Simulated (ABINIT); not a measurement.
CdF2 (Fm-3m), treated twice.

```
Cd F
1.0
     0.00000    2.69400    2.69400
     2.69400    0.00000    2.69400
     2.69400    2.69400    0.00000
Cd F
1 2
Direct
  0.00000 0.00000 0.00000
  0.25000 0.25000 0.25000
  0.75000 0.75000 0.75000
```

The cell and positions come from the Crystallography Open Database and are kept as given unless a step says otherwise.

The first (ABINIT, G0W0 on PBE, norm-conserving files, 4×4×4 mesh, 119 bands, screening to 163.3 eV, Godby-Needs plasmon pole) moved the gap on the mesh from 3.12 eV to 5.31 eV.

**Question.** What gap does the second give (ABINIT, evGW on PBE, norm-conserving files, 4×4×4 mesh, 119 bands, screening to 163.3 eV, Godby-Needs plasmon pole, carried to self-consistency)?

6.59 eV, that is +1.28 eV from the first. Updating W too weakens the screening and widens the gap further.

The 4×4×4 mesh is coarse for this cell, which bears on the long-range parts of exchange and screening.

In the updated screening the q = 0 part is built from Kohn-Sham bands under a rigid shift, the other q from the quasiparticle levels.

Wall times in the study that this comes from, which may hold more runs than are used here (ABINIT, PBE, CdF2, 3 atoms, cutoff 47 Ha), all on 4 MPI ranks of Arm Neoverse V1, shared host:

| run | k-mesh | bands | screening cutoff | frequencies | runs | wall time |
| --- | --- | --- | --- | --- | --- | --- |
| SCF | 6×6×6 | – | – | – | 1 | 17 s |
| states at fixed density | 4×4×4 | 127 | – | – | 1 | 1.7 min |
| screening | 4×4×4 | 119 | 6 Ha | plasmon pole | 1 | 44 s |
| G0W0 self-energy | 4×4×4 | 119 | 6 Ha | plasmon pole | 1 | 9.5 s |
| screening, one cycle | 4×4×4 | 119 | 6 Ha | plasmon pole | 8 | 9.6 to 37 s each |
| evGW self-energy, one cycle | 4×4×4 | 119 | 6 Ha | plasmon pole | 4 | 3 to 3.1 min each |

Each time is that of one step. Some steps read the files of earlier runs, which need not all be listed here.

[Paths, hosts, dates, memory and timing lines, banners, echoed tables and standing remarks are left out of the program output.]

[Logs are printed without paths, hosts, clocks, repeated set-up lines and the standing remarks that a program may print on its own settings, such as how far it seeks lower states.]

[Runs of the session that timed out or met a known fault of the program may be left out.]

[Hosts, paths, dates, database ids (printed as entryN), source tags and the programs' standing remarks are cut or masked in the printed files.]

[G0W0 gaps are taken among the corrected bands and points alone; a level outside them can change the order at an edge.]

[Where the unnamed code stands beside ABINIT at settings called matched, ABINIT's density can come from a denser mesh and the files from another edition; pairs whose starting gaps differed by over 0.03 eV were left out, so agreement reads better than it is.]
